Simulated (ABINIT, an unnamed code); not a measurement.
RbBH4 (F-43m), treated twice.

It takes space group F-43m (No. 216, cubic). Conventional cell: a = 6.906 Å, b = 6.906 Å, c = 6.906 Å, α = 90.00°, β = 90.00°, γ = 90.00°. Nearest to Rb lie 12 H at 2.92 Å and 6 B at 3.45 Å. Nearest to B lie 4 H at 1.23 Å and 6 Rb at 3.45 Å. Nearest to H lie 1 B at 1.23 Å and 6 H at 2.00 to 2.88 Å and 3 Rb at 2.92 Å. Farther neighbours are not listed.

```xyz
6
Lattice="0.0000 3.4532 3.4532 3.4532 0.0000 3.4532 3.4532 3.4532 0.0000" Properties=species:S:1:pos:R:3 pbc="T T T"
Rb    0.0000    0.0000    0.0000
B     3.4532    3.4532    3.4532
H     4.1606    4.1606    4.1606
H     4.1606    2.7459    2.7459
H     2.7459    2.7459    4.1606
H     2.7459    4.1606    2.7459
```

The cell and positions are those that the Materials Project relaxed with its own functionals (PBE, PBE+U or r2SCAN), kept fixed.

The first (ABINIT, G0W0 on PBEsol, norm-conserving files, 2×2×2 mesh, 62 bands, screening to 114.3 eV, Godby-Needs plasmon pole) moved the gap on the mesh from 5.91 eV to 8.62 eV.

Question: What gap does the second give (unnamed code, G0W0 on PBEsol, norm-conserving files, 2×2×2 mesh, 62 bands, screening to 114.29 eV, Godby-Needs plasmon pole)?

8.79 eV, that is +0.17 eV from the first. The unnamed code solves the quasiparticle equation, where the first program linearises it; linearised, the unnamed code gives 8.824 eV. The starting gaps are 5.909 eV and 5.894 eV, so the corrections differ by +0.186 eV. No run here separates the causes.

In the G0W0 run levels were corrected at 2 k points alone, so a gap called «on the mesh» is the least over those, and an edge elsewhere would be missed.

The 2×2×2 mesh is coarse for this cell (its supercell is 10 Å along the shortest edge). The RPA ε∞ on it, from the PBEsol start, is 2.34; such meshes misread the long-range screening, most where the gap is narrow.

Measured cost of this study's runs, whether or not they are used above (PBEsol, RbBH4, 6 atoms), all on 1 thread of Arm Neoverse V1, shared host:

| program | run | k-mesh | cutoff | bands | empty bands | screening cutoff | frequencies | wall time |
| --- | --- | --- | --- | --- | --- | --- | --- | --- |
| unnamed code | G0W0 | 2×2×2 | 925.2 eV | – | 54 | 114.3 eV | plasmon pole | 4.2 s |

Each time is that of one step. Some steps read the files of earlier runs, which need not all be listed here.

[Paths, hosts, dates, memory and timing lines, banners, echoed tables and standing remarks are left out of the program output.]

[Logs are printed without paths, hosts, clocks, repeated set-up lines and the standing remarks that a program may print on its own settings, such as how far it seeks lower states.]

[Runs of the session that timed out or met a known fault of the program may be left out.]

[Hosts, paths, dates, database ids (printed as entryN), source tags and the programs' standing remarks are cut or masked in the printed files.]

[G0W0 gaps are taken among the corrected bands and points alone; a level outside them can change the order at an edge.]

[Where the unnamed code stands beside ABINIT at settings called matched, ABINIT's density can come from a denser mesh and the files from another edition; pairs whose starting gaps differed by over 0.03 eV were left out, so agreement reads better than it is.]
